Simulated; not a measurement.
# KNbO3 (Amm2): how G0W0 depends on its starting point

One-shot GW is not self-consistent; how far does the start matter for KNbO3 (Amm2)?

Method: G0W0 on several functionals, plane waves, PAW.

This is a report of a sequence of runs, with most program output left out.

In doubt: masses and optical values from hybrid runs of this build are listed as unsure (step 4), which bears on the screening that GW takes from such a start.

**1. The starting structure**

It takes space group Amm2 (No. 38, orthorhombic). Conventional cell: a = 3.971 Å, b = 5.697 Å, c = 5.720 Å, α = 90.00°, β = 90.00°, γ = 90.00°. Nearest to K lie 12 O at 2.73 to 2.99 Å. Nearest to Nb lie 6 O at 1.88 to 2.16 Å. Nearest to O lie 2 Nb at 1.99 Å and 4 K at 2.73 to 2.99 Å. Nearest to O lie 2 Nb at 1.88 to 2.16 Å and 4 K at 2.78 to 2.89 Å. Farther neighbours and most contacts between anions are not listed.

Geometry: measured cell, ions relaxed with LDA. The runs that relaxed it are not among those shown. The default PAW set here is soft_2. Its files were made with PBE.

**2. G0W0 on LDA**

Now the one-shot GW correction: screening in the RPA, then the self-energy of the levels asked for.

This step: G0W0 on LDA, plane waves, PAW.

File input.yaml:

```yaml
crystal:
  lattice:
    - [3.971, 0.0, 0.0]
    - [0.0, 2.8485, 2.86]
    - [0.0, -2.8485, 2.86]
  atoms:
    - { symbol: K, position: [0.5, 0.5108966828, 0.5108966828] }
    - { symbol: Nb, position: [0.0, -0.0002492975, -0.0002492975] }
    - { symbol: O, position: [0.5, 0.0333973581, 0.0333973581] }
    - { symbol: O, position: [0.0, 0.5347895256, 0.0291657309] }
    - { symbol: O, position: [0.0, 0.0291657309, 0.5347895256] }
kpoints:
  mp_grid: { grid: [4, 4, 4] }
hamiltonian:
  xc: lda
scf:
  occupations: { method: fixed }
gw:
  n_empty_bands: 512
  ecut_chi: 230.0
  qp_bands: [v2, c2]
  qp_kpoints: band_edges
  screening: { model: contour_deformation }
```

On the command line:

```console
> dft run input.yaml --threads 3 --pin off --max-ram 92160MiB --backend cuda --events-out ev --progress --plain --runs-dir out --devices 1 --max-vram 13GiB  # rebuilt from the run's record
```

It took 39 s on 1 × NVIDIA H100 80GB HBM3 (shared by 6 runs) with 3 threads of AMD EPYC 7R13 (Zen 3), shared host; peak memory 2.2 GiB; 58 s of CPU time.

Numbers from this step:

```
bands summed                                 : 532
RPA ε∞ on this mesh (eigenvalues)            : 4.982, 5.313, 5.566
plane waves in the screening matrix          : 489
q-points in the mesh                         : 64
G0W0 gap on the mesh                         : 3.472 eV
k of the valence top                         : -0.5, -0.5, -0.5
k of the conduction bottom                   : 0, 0, 0
starting gap on the mesh                     : 1.965 eV
Z at the valence top                         : 0.7155
Z at the conduction bottom                   : 0.7771
least direct G0W0 gap on the computed points : 4.350 eV
```

The gap on the mesh goes from 1.96 eV to 3.47 eV, a correction of +1.51 eV. Between the two edge states, bare exchange in place of the xc potential would open the gap by 10.65 eV, and correlation takes back 9.15 eV.

**3. G0W0 on r2SCAN**

The same correction from a different start measures what one shot leaves open.

This step: G0W0 on r2SCAN, plane waves, PAW.

input.yaml: that of step 2 with these lines changed.

```diff
@@ -14,3 +14,3 @@
 hamiltonian:
-  xc: lda
+  xc: r2scan
 scf:
```

Elapsed: 51 s, on 1 × NVIDIA H100 80GB HBM3 (shared by 6 runs) with 3 threads; peak memory 2.4 GiB; 1.7 min of CPU time.

This step gave:

```yaml
bands_summed: 532
rpa_eps_infinity_on_this_mesh_eigenvalues: 4.399, 4.682, 4.870
plane_waves_in_the_screening_matrix: 489
q_points_in_the_mesh: 64
g0w0_gap_on_the_mesh: 3.461 eV
k_of_the_valence_top: -0.5, -0.5, -0.5
k_of_the_conduction_bottom: 0, 0, 0
starting_gap_on_the_mesh: 2.425 eV
z_at_the_valence_top: 0.7303
z_at_the_conduction_bottom: 0.7867
least_direct_g0w0_gap_on_the_computed_points: 4.381 eV
```

Against the run with 4×4×4 mesh, 512 empty bands, screening to 230 eV on LDA, the gap moves by −0.012 eV, while the start moved by +0.46 eV.

**4. G0W0 on HSE06**

This step: G0W0 on HSE06, plane waves, PAW.

input.yaml: that of step 3 with these lines changed.

```diff
@@ -14,3 +14,3 @@
 hamiltonian:
-  xc: r2scan
+  xc: hse06
 scf:
```

Run time: 66 s. Hardware: 1 × NVIDIA H100 80GB HBM3 (shared by 6 runs) with 3 threads; peak memory 2.5 GiB; 74 s of CPU time.

Numbers from this step:

* bands summed: 532
* RPA ε∞ on this mesh (eigenvalues): 3.829, 4.052, 4.162
* plane waves in the screening matrix: 489
* G0W0 gap on the mesh: 3.827 eV
* k of the valence top: -0.5, -0.5, -0.5
* k of the conduction bottom: 0, 0, 0
* starting gap on the mesh: 3.344 eV
* least direct G0W0 gap on the computed points: 4.783 eV

Against the run with 4×4×4 mesh, 512 empty bands, screening to 230 eV on r2SCAN, the gap moves by +0.37 eV, while the start moved by +0.92 eV.

**5. Side by side**

All on the 4×4×4 mesh with 512 empty bands and screening to 230 eV. Times are wall times on 1 × NVIDIA H100 80GB HBM3 (shared by 6 runs) with 3 threads of AMD EPYC 7R13 (Zen 3), shared host, good to a factor of about two.

| start | starting gap (eV) | shift (eV) | G0W0 gap (eV) | RPA ε∞ (harmonic mean) | Z (valence, conduction) | time |
| --- | --- | --- | --- | --- | --- | --- |
| LDA | 1.96 | +1.51 | 3.47 | 5.28 | 0.72, 0.78 | 39 s |
| r2SCAN | 2.42 | +1.04 | 3.46 | 4.64 | 0.73, 0.79 | 51 s |
| HSE06 | 3.34 | +0.48 | 3.83 | 4.01 | 0.76, 0.81 | 66 s |

The parts of the quasiparticle energy at the two band edges (eV; QP = start + Σx + Σc − Vxc):

| run | edge | start | Σx | Σc | Vxc | Z | QP |
| --- | --- | --- | --- | --- | --- | --- | --- |
| LDA | valence top | 7.87 | -25.92 | 4.32 | -21.06 | 0.72 | 7.33 |
| LDA | conduction bottom | 9.83 | -12.88 | -4.82 | -18.67 | 0.78 | 10.81 |
| r2SCAN | valence top | 7.88 | -26.05 | 4.26 | -21.40 | 0.73 | 7.49 |
| r2SCAN | conduction bottom | 10.31 | -12.88 | -4.78 | -18.30 | 0.79 | 10.95 |
| HSE06 | valence top | 7.18 | -26.05 | 3.96 | -22.05 | 0.76 | 7.13 |
| HSE06 | conduction bottom | 10.52 | -12.42 | -4.65 | -17.51 | 0.81 | 10.96 |

For a hybrid start, Vxc holds its share of exact exchange.

**6. Summary of results**

| Item | Value |
| --- | --- |
| G0W0@LDA | 3.47 eV (start 1.96 eV) |
| G0W0@r2SCAN | 3.46 eV (start 2.42 eV) |
| G0W0@HSE06 | 3.83 eV (start 3.34 eV) |
| known limits | not at the basis limit; no spin-orbit coupling; coarse k mesh |

**Reading.** The starting gaps span 1.38 eV and the G0W0 gaps 0.37 eV. Between LDA and HSE06, 0.35 eV of the 1.38 eV survives, 26 %. The order is not kept throughout: r2SCAN starts 0.46 eV above LDA and ends 0.01 eV below it, so orbitals matter beside the gap. HSE06 screens less than LDA (ε∞ 4.01 against 5.28). Of the 0.35 eV by which its G0W0 gap is higher, the correlation part gives +0.53 eV, and exchange with the one-particle terms, which follow the orbitals, −0.17 eV. The smallest correction, +0.48 eV, is on HSE06, the start nearest to reproducing itself. Bands and cutoff are finite, so the gap is not at the basis limit. The miss can reach some tenths of an eV and take either sign; the mesh is an error of its own. The 4×4×4 mesh is coarse for this cell (its supercell is 16 Å along the shortest edge). The RPA ε∞ on it, from the LDA start, is 4.98, 5.31 and 5.57; such meshes misread the long-range screening, most where the gap is narrow. The many-body steps are scalar-relativistic: spin-orbit coupling is not in them.

[Paths, hosts, dates, memory and timing lines, banners, echoed tables and standing remarks are left out of the program output.]

[Logs are printed without paths, hosts, clocks, repeated set-up lines and the standing remarks that a program may print on its own settings, such as how far it seeks lower states.]

[Runs of the session that timed out or met a known fault of the program may be left out.]

[Cells called generated may have been cut or substituted from an entry of the Crystallography Open Database or the Materials Project.]

[Hosts, paths, dates, database ids (printed as entryN), source tags and the programs' standing remarks are cut or masked in the printed files.]
